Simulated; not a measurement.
# Cu_Zn-H in ZnO (P6_3mc), charge 0

Wanted: the geometry of Cu_Zn-H at charge 0 in ZnO (P6_3mc), and the states that it brings. We take a cell of 96 host atoms with 1 Cu put on a site of the host and 1 H added.

Main program and level: unnamed code; plane-wave PAW DFT, LDA; relaxation and single points of a defect supercell.

**1. The structure**

The cell holds 97 atoms: 47 Zn, 48 O, 1 Cu and 1 H. Cell: a = 11.040 Å, b = 11.040 Å, c = 10.306 Å, α = 90.0°, β = 90.0°, γ = 120.0°. It derives from ZnO (space group P6_3mc). Nearest the centre at fractional (0.500, 0.333, 0.499): Cu52 at 0.00 Å, O12 at 1.94 Å, O83 at 1.94 Å, O58 at 1.94 Å, O67 at 1.95 Å, H97 at 2.93 Å, Zn3 at 3.17 Å, Zn15 at 3.17 Å.

The host's dielectric constants go in as inputs: (5.17, 5.17, 5.22) for the electrons alone, (9.39, 9.39, 10.09) with the ions, computed on the host (DFPT, PBEsol, on the LDA cell), and a cell off the functional's own equilibrium shifts the ionic part.

The cell's shortest repeat is 10.3 Å.

**2. Relaxing the atoms, LDA**

Random displacements of about 0.05 Å break the site symmetry at the start, so that the relaxation can reach a distorted minimum if there is one. Forces are taken at the zone centre alone.

q0.relax_smeared/input.yaml

```yaml
crystal:
  lattice:
    - [9.5607085, 5.51987751, 0.0]
    - [-9.5607084, 5.51987768, 0.0]
    - [0.0, 0.0, 10.30598739]
  atoms:
    - { symbol: Zn, position: [0.0, 0.16666667, 0.24940358] }
    - { symbol: Zn, position: [0.16666667, 0.0, 0.24940358] }
    - { symbol: Zn, position: [0.33333333, 0.33333333, 0.24940358] }
[... 1 atom line left out ...]
    - { symbol: Zn, position: [0.16666667, 0.16666667, 0.49940358] }
    - { symbol: Zn, position: [0.33333333, 0.0, 0.49940358] }
[... 1 atom line left out ...]
    - { symbol: O, position: [0.16666667, 0.16666667, 0.18859642] }
    - { symbol: O, position: [0.33333333, 0.0, 0.18859642] }
    - { symbol: O, position: [0.0, 0.16666667, 0.43859642] }
    - { symbol: O, position: [0.16666667, 0.0, 0.43859642] }
    - { symbol: O, position: [0.33333333, 0.33333333, 0.43859642] }
[... 1 atom line left out ...]
    - { symbol: Zn, position: [0.16666667, 0.0, 0.74940358] }
    - { symbol: Zn, position: [0.33333333, 0.33333333, 0.74940358] }
[... 4 atom lines left out ...]
    - { symbol: O, position: [0.16666667, 0.16666667, 0.68859642] }
    - { symbol: O, position: [0.33333333, 0.0, 0.68859642] }
[... 2 atom lines left out ...]
    - { symbol: O, position: [0.33333333, 0.33333333, 0.93859642] }
[... 5 atom lines left out ...]
    - { symbol: Zn, position: [0.33333333, 0.5, 0.49940358] }
[... 2 atom lines left out ...]
    - { symbol: O, position: [0.33333333, 0.5, 0.18859642] }
[... 11 atom lines left out ...]
    - { symbol: O, position: [0.33333333, 0.5, 0.68859642] }
[... 3 atom lines left out ...]
    - { symbol: Zn, position: [0.5, 0.16666667, 0.24940358] }
[... 1 atom line left out ...]
    - { symbol: Zn, position: [0.83333333, 0.33333333, 0.24940358] }
    - { symbol: Cu, position: [0.5, 0.33333333, 0.49940358] }
    - { symbol: Zn, position: [0.66666667, 0.16666667, 0.49940358] }
[... 1 atom line left out ...]
    - { symbol: O, position: [0.5, 0.33333333, 0.18859642] }
    - { symbol: O, position: [0.66666667, 0.16666667, 0.18859642] }
[... 1 atom line left out ...]
    - { symbol: O, position: [0.5, 0.16666667, 0.43859642] }
[... 1 atom line left out ...]
    - { symbol: O, position: [0.83333333, 0.33333333, 0.43859642] }
    - { symbol: Zn, position: [0.5, 0.16666667, 0.74940358] }
[... 1 atom line left out ...]
    - { symbol: Zn, position: [0.83333333, 0.33333333, 0.74940358] }
[... 3 atom lines left out ...]
    - { symbol: O, position: [0.5, 0.33333333, 0.68859642] }
    - { symbol: O, position: [0.66666667, 0.16666667, 0.68859642] }
[... 1 atom line left out ...]
    - { symbol: O, position: [0.5, 0.16666667, 0.93859642] }
[... 2 atom lines left out ...]
    - { symbol: Zn, position: [0.5, 0.66666667, 0.24940358] }
    - { symbol: Zn, position: [0.66666667, 0.5, 0.24940358] }
[... 2 atom lines left out ...]
    - { symbol: Zn, position: [0.66666667, 0.66666667, 0.49940358] }
    - { symbol: Zn, position: [0.83333333, 0.5, 0.49940358] }
[... 1 atom line left out ...]
    - { symbol: O, position: [0.66666667, 0.66666667, 0.18859642] }
    - { symbol: O, position: [0.83333333, 0.5, 0.18859642] }
    - { symbol: O, position: [0.5, 0.66666667, 0.43859642] }
    - { symbol: O, position: [0.66666667, 0.5, 0.43859642] }
    - { symbol: O, position: [0.83333333, 0.83333333, 0.43859642] }
    - { symbol: Zn, position: [0.5, 0.66666667, 0.74940358] }
    - { symbol: Zn, position: [0.66666667, 0.5, 0.74940358] }
[... 5 atom lines left out ...]
    - { symbol: O, position: [0.66666667, 0.66666667, 0.68859642] }
    - { symbol: O, position: [0.83333333, 0.5, 0.68859642] }
[... 1 atom line left out ...]
    - { symbol: O, position: [0.66666667, 0.5, 0.93859642] }
[... 1 atom line left out ...]
    - { symbol: H, position: [0.248679, 0.333334, 0.407979] }
  host:
    repeats: [2, 2, 2]
    atoms:
      - { symbol: Zn, position: [0.0, 0.33333333, 0.49880717] }
      - { symbol: Zn, position: [0.33333333, 0.0, 0.49880717] }
      # ... 10 more atoms of the perfect host
basis:
  ecutwfc: 420
  xc_grid: 2
hamiltonian:
  xc: lda
kpoints:
  mp_grid: { grid: [1, 1, 1] }
scf:
  occupations: { method: fermi_dirac, width: 0.01 }
  max_iter: 80
output:
  forces: true
  charged_corrections:
    epsilon: [5.17, 5.17, 5.22]
    static_epsilon: [9.39, 9.39, 10.09]
    defect_position: [0.5, 0.333333, 0.499404]
relax:
  f_tol: 0.01
  max_steps: 80
  random_displacement: { amplitude: 0.05, seed: 3411 }
checkpoint:
  write: "../q0.relax_smeared.run"
  compress: false
  write_wavefunctions: true
  write_every: 100000
```

On the command line:

```console
> dft run input.yaml --threads 4 --pin off --max-ram 7536MiB --backend cpu --events-out ev --progress --plain --runs-dir out
```

Numbers of over 12 decimals in the logs are rounded to 6 here.

The program printed:

```text
[... repeated set-up lines and file paths are left out, and long positions are rounded to six places ...]
Engine: dft, aarch64-unknown-linux-gnu
Pseudopotentials: kind: paw
Pseudopotential: Zn, paw, valence charge 12, recommended cutoff 420 eV (normal), Zn.paw
Pseudopotential: O, paw, valence charge 6, recommended cutoff 420 eV (normal), O.paw
Pseudopotential: Cu, paw, valence charge 19, recommended cutoff 420 eV (normal), Cu.paw
Pseudopotential: H, paw, valence charge 1, recommended cutoff 420 eV (normal), H.paw
Functional definition: SPW92
  exchange = slater_x
  correlation = pw_c
Crystal: 97 atoms, lattice volume = 1087.775 Å³
Basis set: ecut = 420 eV, 21287 PW (Γ), exchange–correlation on 150×150×144 points (8 copies of the dense FFT grid, shifted against one another)
Bands: 533, of which v1, the nominal top of the filled ones, is band 436 counted from 1 (435 counted from 0)
Symmetry: 1 space group operations
k-points: 1
Non-local potential: Zn, projectors of the file, l = 0: 2, l = 1: 2, l = 2: 3, l = 3: 1
Non-local potential: O, projectors of the file, l = 0: 2, l = 1: 2, l = 2: 1
Non-local potential: Cu, projectors of the file, l = 0: 3, l = 1: 2, l = 2: 3, l = 3: 1
Non-local potential: H, projectors of the file, l = 0: 2, l = 1: 1
PAW form: soft (Blöchl's): semilocal exchange-correlation on the pseudo side does not see the compensation charge
PAW frozen core: Zn, regenerated for the run's functional, and the local potential with it (the file was generated under x = pbe(κ = 0.804, μ = 0.219515), c = pbe(β = 0.066725))
PAW frozen core: O, regenerated for the run's functional, and the local potential with it (the file was generated under x = pbe(κ = 0.804, μ = 0.219515), c = pbe(β = 0.066725))
PAW frozen core: Cu, regenerated for the run's functional, and the local potential with it (the file was generated under x = pbe(κ = 0.804, μ = 0.219515), c = pbe(β = 0.066725))
PAW one-centre angular grid: Zn, 590 points (default); XC on 64 Gauss nodes
PAW one-centre angular grid: O, 110 points (default); XC on 64 Gauss nodes
PAW one-centre angular grid: Cu, 590 points (default); XC on 64 Gauss nodes
PAW one-centre angular grid: H, 110 points (default); XC on 64 Gauss nodes
Initial density: superposition of atomic densities (neutral atoms: chi_scale 0, normalization atom), corrected by the library's trained network
Initial wavefunctions: pseudopotential atomic-orbital guess
Functional: x = slater, c = lda
SCF iter   1: F=—  HF=-185815.228104 eV  |F-HF|=—  |Δ(HF+E_count)|=         —  Δρ=4.45e-2  dr2=2.21e1  ethr=1.77e-3  ⟨swp⟩=6.0  Hψ=2210  notcnv=0
preconditioner: auto → LDOS  [insulator: Δε(μ)=0.065 eV  Ē_g=12.768 eV  σ=0.010 eV  W_gap=0.92  n_scr=332 (ndim 8)  ℏωp=33.1 eV  f_vac=0.029  D(μ)=14.57/eV (n_scr^D=70)  ε∞_Penn≈7.7  β→1.0]
SCF iter   2: F=—  HF=-185819.296829 eV  |F-HF|=—  |Δ(HF+E_count)|=    4.07e0  Δρ=4.25e-2  dr2=1.93e1  ethr=1.77e-3  ⟨swp⟩=2.0  Hψ=1058  notcnv=0  defer=88
SCF iter   3: F=—  HF=-185815.826286 eV  |F-HF|=—  |Δ(HF+E_count)|=    3.47e0  Δρ=2.80e-2  dr2=8.88e0  ethr=1.77e-3  ⟨swp⟩=2.0  Hψ=644  notcnv=0  defer=88
SCF iter   4: F=—  HF=-185814.063485 eV  |F-HF|=—  |Δ(HF+E_count)|=    1.76e0  Δρ=1.60e-2  dr2=3.25e0  ethr=1.02e-3  ⟨swp⟩=2.0  Hψ=889  notcnv=0  defer=88
SCF iter   5: F=—  HF=-185813.706533 eV  |F-HF|=—  |Δ(HF+E_count)|=   3.57e-1  Δρ=1.10e-2  dr2=1.63e0  ethr=3.73e-4  ⟨swp⟩=2.0  Hψ=623  notcnv=0  defer=88
SCF iter   6: F=—  HF=-185813.789384 eV  |F-HF|=—  |Δ(HF+E_count)|=   8.29e-2  Δρ=3.57e-2  dr2=1.48e1  ethr=1.86e-4  ⟨swp⟩=2.0  Hψ=459  notcnv=0  defer=88  recentre
SCF iter   7: F=—  HF=-185813.719908 eV  |F-HF|=—  |Δ(HF+E_count)|=   6.95e-2  Δρ=3.33e-2  dr2=1.41e1  ethr=1.86e-4  ⟨swp⟩=1.0  Hψ=613  notcnv=0  defer=88
SCF iter   8: F=—  HF=-185813.644162 eV  |F-HF|=—  |Δ(HF+E_count)|=   7.57e-2  Δρ=1.06e-2  dr2=1.44e0  ethr=1.86e-4  ⟨swp⟩=2.0  Hψ=461  notcnv=0  defer=88
SCF iter   9: F=—  HF=-185813.592060 eV  |F-HF|=—  |Δ(HF+E_count)|=   5.21e-2  Δρ=8.91e-3  dr2=1.01e0  ethr=1.66e-4  ⟨swp⟩=1.0  Hψ=613  notcnv=0  defer=88
SCF iter  10: F=—  HF=-185813.564917 eV  |F-HF|=—  |Δ(HF+E_count)|=   2.71e-2  Δρ=5.22e-3  dr2=2.26e-1  ethr=1.16e-4  ⟨swp⟩=1.0  Hψ=445  notcnv=0  defer=88
SCF iter  11: F=—  HF=-185813.569039 eV  |F-HF|=—  |Δ(HF+E_count)|=   4.12e-3  Δρ=6.69e-3  dr2=5.80e-1  ethr=2.59e-5  ⟨swp⟩=1.0  Hψ=445  notcnv=0  defer=88
SCF iter  12: F=—  HF=-185813.565320 eV  |F-HF|=—  |Δ(HF+E_count)|=   3.72e-3  Δρ=5.99e-3  dr2=4.54e-1  ethr=2.59e-5  ⟨swp⟩=1.0  Hψ=445  notcnv=0  defer=88
SCF iter  13: F=—  HF=-185813.559391 eV  |F-HF|=—  |Δ(HF+E_count)|=   5.93e-3  Δρ=9.82e-4  dr2=4.23e-3  ethr=2.59e-5  ⟨swp⟩=1.0  Hψ=445  notcnv=0  defer=88
SCF iter  14: F=—  HF=-185813.560641 eV  |F-HF|=—  |Δ(HF+E_count)|=   1.25e-3  Δρ=3.80e-3  dr2=1.84e-1  ethr=4.85e-7  ⟨swp⟩=2.0  Hψ=616  notcnv=0  defer=88
SCF iter  15: F=—  HF=-185813.559242 eV  |F-HF|=—  |Δ(HF+E_count)|=   1.40e-3  Δρ=1.63e-3  dr2=3.44e-2  ethr=4.85e-7  ⟨swp⟩=2.0  Hψ=446  notcnv=0  defer=88
SCF iter  16: F=—  HF=-185813.559014 eV  |F-HF|=—  |Δ(HF+E_count)|=   2.28e-4  Δρ=2.00e-4  dr2=3.61e-4  ethr=4.85e-7  ⟨swp⟩=1.0  Hψ=445  notcnv=0  defer=88
SCF iter  17: F=—  HF=-185813.560579 eV  |F-HF|=—  |Δ(HF+E_count)|=   1.56e-3  Δρ=5.33e-4  dr2=3.40e-3  ethr=4.14e-8  ⟨swp⟩=2.0  Hψ=446  notcnv=0  defer=88
SCF iter  18: F=—  HF=-185813.560566 eV  |F-HF|=—  |Δ(HF+E_count)|=   1.34e-5  Δρ=4.27e-4  dr2=2.31e-3  ethr=4.14e-8  ⟨swp⟩=2.0  Hψ=450  notcnv=0  defer=88
SCF iter  19: F=—  HF=-185813.560553 eV  |F-HF|=—  |Δ(HF+E_count)|=   1.24e-5  Δρ=1.43e-4  dr2=2.67e-4  ethr=4.14e-8  ⟨swp⟩=1.0  Hψ=445  notcnv=0  defer=88
SCF iter  20: F=—  HF=-185813.560552 eV  |F-HF|=—  |Δ(HF+E_count)|=   1.44e-6  Δρ=2.89e-5  dr2=1.10e-5  ethr=3.06e-8  ⟨swp⟩=1.0  Hψ=445  notcnv=0  defer=88
SCF iter  21: F=—  HF=-185813.560552 eV  |F-HF|=—  |Δ(HF+E_count)|=   2.06e-8  Δρ=4.02e-5  dr2=2.04e-5  ethr=1.26e-9  ⟨swp⟩=2.0  Hψ=604  notcnv=0  defer=88
SCF iter  22: F=-185813.560549 eV  HF=-185813.560552 eV  |F-HF|=2.22e-6  |Δ(HF+E_count)|=   1.12e-7  Δρ=1.34e-5  dr2=2.26e-6  ethr=2.87e-10  ⟨swp⟩=3.0  Hψ=1431  notcnv=0
SCF 1 converged in 22 iterations: F = -185813.560549 eV  dr2 = 2.26e-6
  greatest PAW one-centre occupation: 1.000 electrons in one spin orbital (limit 2), on the Cu atom at site 51 (counted from 0), in its partial waves of l = 0
relax step   1: F+E_penalty+E_count = -185813.56054942 eV  Δ(F+E_penalty+E_count) = +0.000e0 eV  max|allowed force component| = 2.756e0 eV/Å  Δτ_max = 0.0000 Å  (22 SCF iters, dr2 threshold 2.50e-6 eV, accepted)
[... the SCF cycles and remarks between the steps are left out from here to the last step ...]
relax step   2: F+E_penalty+E_count = -185815.05574217 eV  Δ(F+E_penalty+E_count) = -1.495e0 eV  max|allowed force component| = 1.559e0 eV/Å  Δτ_max = 0.0883 Å  (15 SCF iters, dr2 threshold 1.00e-4 eV, accepted)
relax step   3: F+E_penalty+E_count = -185816.28359824 eV  Δ(F+E_penalty+E_count) = -1.228e0 eV  max|allowed force component| = 8.569e-1 eV/Å  Δτ_max = 0.1955 Å  (16 SCF iters, dr2 threshold 1.00e-4 eV, accepted)
relax step   4: F+E_penalty+E_count = -185816.47821965 eV  Δ(F+E_penalty+E_count) = -1.946e-1 eV  max|allowed force component| = 6.949e-1 eV/Å  Δτ_max = 0.2000 Å  (11 SCF iters, dr2 threshold 1.00e-4 eV, accepted)
relax step   5: F+E_penalty+E_count = -185816.61585788 eV  Δ(F+E_penalty+E_count) = -1.376e-1 eV  max|allowed force component| = 5.256e-1 eV/Å  Δτ_max = 0.1962 Å  (11 SCF iters, dr2 threshold 1.00e-4 eV, accepted)
relax step   6: F+E_penalty+E_count = -185816.67163002 eV  Δ(F+E_penalty+E_count) = -5.577e-2 eV  max|allowed force component| = 3.016e-1 eV/Å  Δτ_max = 0.1947 Å  (8 SCF iters, dr2 threshold 1.00e-4 eV, accepted)
relax step   7: F+E_penalty+E_count = -185816.70002809 eV  Δ(F+E_penalty+E_count) = -2.840e-2 eV  max|allowed force component| = 1.055e-1 eV/Å  Δτ_max = 0.0554 Å  (8 SCF iters, dr2 threshold 3.00e-5 eV, accepted)
relax step   8: F+E_penalty+E_count = -185816.70516684 eV  Δ(F+E_penalty+E_count) = -5.139e-3 eV  max|allowed force component| = 1.049e-1 eV/Å  Δτ_max = 0.0740 Å  (9 SCF iters, dr2 threshold 1.36e-6 eV, accepted)
relax step   9: F+E_penalty+E_count = -185816.70811320 eV  Δ(F+E_penalty+E_count) = -2.946e-3 eV  max|allowed force component| = 1.004e-1 eV/Å  Δτ_max = 0.0294 Å  (8 SCF iters, dr2 threshold 1.35e-6 eV, accepted)
relax step  10: F+E_penalty+E_count = -185816.70873460 eV  Δ(F+E_penalty+E_count) = -6.214e-4 eV  max|allowed force component| = 6.227e-3 eV/Å  Δτ_max = 0.0083 Å  (6 SCF iters, dr2 threshold 9.24e-6 eV, accepted)
iter 1 solved again at ethr=2.97e-10 eV; its pass at ethr=3.10e-3 eV (dr2=2.59e-6 eV) is discarded
SCF iter   1: F=—  HF=-185816.708737 eV  |F-HF|=—  |Δ(HF+E_count)|=         —  Δρ=1.42e-5  dr2=2.56e-6  ethr=2.97e-10  ⟨swp⟩=1.0  Hψ=1478  notcnv=0  defer=88
SCF iter   2: F=—  HF=-185816.708738 eV  |F-HF|=—  |Δ(HF+E_count)|=   1.31e-6  Δρ=5.09e-5  dr2=2.58e-5  ethr=2.93e-10  ⟨swp⟩=2.0  Hψ=881  notcnv=0  defer=88  recentre
SCF iter   3: F=—  HF=-185816.708737 eV  |F-HF|=—  |Δ(HF+E_count)|=   1.47e-6  Δρ=5.34e-6  dr2=5.19e-7  ethr=2.93e-10  ⟨swp⟩=2.0  Hψ=881  notcnv=0  defer=88
SCF iter   4: F=-185816.708737 eV  HF=-185816.708737 eV  |F-HF|=5.62e-8  |Δ(HF+E_count)|=   5.46e-8  Δρ=1.62e-6  dr2=7.62e-8  ethr=1.15e-11  ⟨swp⟩=3.0  Hψ=1696  notcnv=0
SCF 11 converged in 4 iterations: F = -185816.708737 eV  dr2 = 7.62e-8
relax step  11: F+E_penalty+E_count = -185816.70873684 eV  Δ(F+E_penalty+E_count) = -2.234e-6 eV  max|allowed force component| = 5.932e-3 eV/Å  Δτ_max = 0.0000 Å  (4 SCF iters, accepted)
NSCF: frozen V_eff on 1 k-points
the band table was solved once a step of the walk had ended and its energy, with any forces and stress, was formed, with the checks that follow a solve (1737 applications of the Hamiltonian). They found nothing against the state; [...]
SCF converged after 4 iterations
Free energy (F): -185816.708737 eV
Harris-Foulkes:  -185816.708737 eV  (|F-HF|=5.62e-8)
Internal energy: -185816.708737 eV  (E = F + TS)
E sigma→0 (E₀):  -185816.708737 eV
Fermi energy:    8.308241 eV
--- Per-component energies (eV) ---
  E_band       = 1171.403335
  E_kinetic    = 14881.584790
  E_local      = -98216.352483  (includes V_loc(G=0)·N_el)
  E_nonlocal   = 32041.676420
  E_hartree    = 40390.040440
  E_xc         = -9916.427602
  E_vxc        = -7080.938047  (∫ρ·V_xc dr)
  E_paw        = -91388.982237  (= ΣΔE_a)
  E_vpaw       = -21234.743825  (= ΣTr[D̂ρ^β])
  E_aug_tail   = 0.103861  (compensation charges beyond the density's cutoff)
  E_ewald      = -73686.639459
  E_core_change = 78.287534  (= ΣΔE_core)
  E_smearing   = -0.000000  (= −TS)
  E_closure    = 0.000000  (closes the sum)
  Σ components = -185816.708737   (vs F -185816.708737, Δ=0.00e0)
--- Forces (eV/Å), atoms counted from 1 ---
  atom   1  Zn     0.00131015     0.00074318     0.00095136
  atom   2  Zn     0.00097192     0.00177349     0.00108984
  atom   3  Zn     0.00075383    -0.00043788     0.00080645
  [... 8 atoms left out ...]
  atom  12  O      0.00019511    -0.00195896    -0.00304307
  [... 2 atoms left out ...]
  atom  15  Zn    -0.00119270     0.00079741    -0.00064686
  [... 36 atoms left out ...]
  atom  52  Cu     0.00020222     0.00476551    -0.00256325
  [... 5 atoms left out ...]
  atom  58  O      0.00356728    -0.00441757    -0.00014886
  [... 8 atoms left out ...]
  atom  67  O      0.00079995    -0.00531169    -0.00254808
  [... 6 atoms left out ...]
  atom  74  Zn     0.00007677    -0.00185316    -0.00132156
  [... 8 atoms left out ...]
  atom  83  O     -0.00048934    -0.00174419    -0.00101363
  [... 2 atoms left out ...]
  atom  86  Zn    -0.00017382    -0.00011133     0.00320001
  [... 10 atoms left out ...]
  atom  97  H     -0.00161544     0.00319378     0.00164250
  max |Σ_I F_I| component: 2.54e-5 eV/Å
--- Band table (eV) ---
  k-point 0: bands = ["-102.4006", "-60.4870", "-60.1582", "-60.0659", [... 525 left out ...] "17.0794", "17.1104", "17.2942", "17.3804"]
--- Relaxed structure (11 steps of the walk, 11 accepted, 0 SCFs on fresh bases) ---
  F+E_penalty+E_count = -185816.70873684 eV   max|allowed force component| = 5.932e-3 eV/Å
  atoms:
    - { symbol: Zn, position: [-0.001222, 0.164422, 0.248135] }
    - { symbol: Zn, position: [0.167727, -0.000338, 0.248398] }
    - { symbol: Zn, position: [0.337821, 0.332997, 0.235057] }
    [... 8 atoms left out ...]
    - { symbol: O, position: [0.287453, 0.332649, 0.422219] }
    [... 2 atoms left out ...]
    - { symbol: Zn, position: [0.328723, 0.330706, 0.751223] }
    [... 36 atoms left out ...]
    - { symbol: Cu, position: [0.551733, 0.367839, 0.532678] }
    [... 5 atoms left out ...]
    - { symbol: O, position: [0.502119, 0.178317, 0.443652] }
    [... 8 atoms left out ...]
    - { symbol: O, position: [0.492834, 0.324027, 0.701672] }
    [... 6 atoms left out ...]
    - { symbol: Zn, position: [0.668668, 0.499933, 0.240407] }
    [... 8 atoms left out ...]
    - { symbol: O, position: [0.675935, 0.508125, 0.426140] }
    [... 2 atoms left out ...]
    - { symbol: Zn, position: [0.666319, 0.498260, 0.749580] }
    [... 10 atoms left out ...]
    - { symbol: H, position: [0.200839, 0.333414, 0.397480] }
```

The job ended after 6.6 min (4 threads of Arm Neoverse N1, shared host; peak memory 2 GiB).

Step by step:

| step | energy less that of the first step (eV) | largest force component (eV/Å) |
| --- | --- | --- |
| 1 | 0.0000 | 2.7563 |
| 2 | -1.4952 | 1.5592 |
| 3 | -2.7230 | 0.8569 |
| 4 | -2.9177 | 0.6949 |
| 5 | -3.0553 | 0.5256 |
| 6 | -3.1111 | 0.3016 |
| 7 | -3.1395 | 0.1055 |
| 8 | -3.1446 | 0.1049 |
| 9 | -3.1476 | 0.1004 |
| 10 | -3.1482 | 0.0062 |
| 11 | -3.1482 | 0.0059 |

The atoms that moved most (Å, from the sites as typed, ahead of the random displacement, the mean shift of all atoms taken out):

| atom | dx | dy | dz | length |
| --- | --- | --- | --- | --- |
| Cu52 | 0.164 | 0.474 | 0.343 | 0.607 |
| H97 | -0.459 | -0.266 | -0.109 | 0.541 |
| O12 | -0.433 | -0.259 | -0.169 | 0.532 |
| Zn5 | 0.074 | -0.150 | 0.089 | 0.190 |
| Zn30 | -0.072 | 0.140 | 0.087 | 0.179 |
| O67 | 0.020 | -0.093 | 0.134 | 0.165 |
| O83 | 0.010 | 0.094 | -0.129 | 0.160 |
| Zn3 | 0.046 | 0.021 | -0.148 | 0.156 |

The largest force component ends at 0.0059 eV/Å, within the tolerance of 0.01 eV/Å. The energy fell by 3.15 eV, counted from the randomly displaced start.

Neighbours of the ideal centre at the end:

| atom | distance (Å) |
| --- | --- |
| Cu52 | 0.609 |
| O58 | 1.816 |
| O83 | 2.078 |
| O67 | 2.087 |
| O12 | 2.474 |
| Zn49 | 3.092 |
| Zn6 | 3.119 |
| Zn53 | 3.142 |
| Zn86 | 3.161 |
| Zn77 | 3.195 |

Neighbours of the added atoms: H97: O12 0.99, O35 2.09, O10 2.09 Å.

(Part 1 of 2 ends here.)

[Logs are printed without paths, hosts, clocks, repeated set-up lines and the standing remarks that a program may print on its own settings, such as how far it seeks lower states.]

[Hosts, paths, dates, database ids (printed as entryN), source tags and the programs' standing remarks are cut or masked in the printed files.]

[A defect's name tells the site on which it was built; relaxed atoms can leave that site.]

[For some hosts the program warned that the k-mesh of the response run may be too coarse for force constants and the static dielectric constant; such warnings are not shown here.]
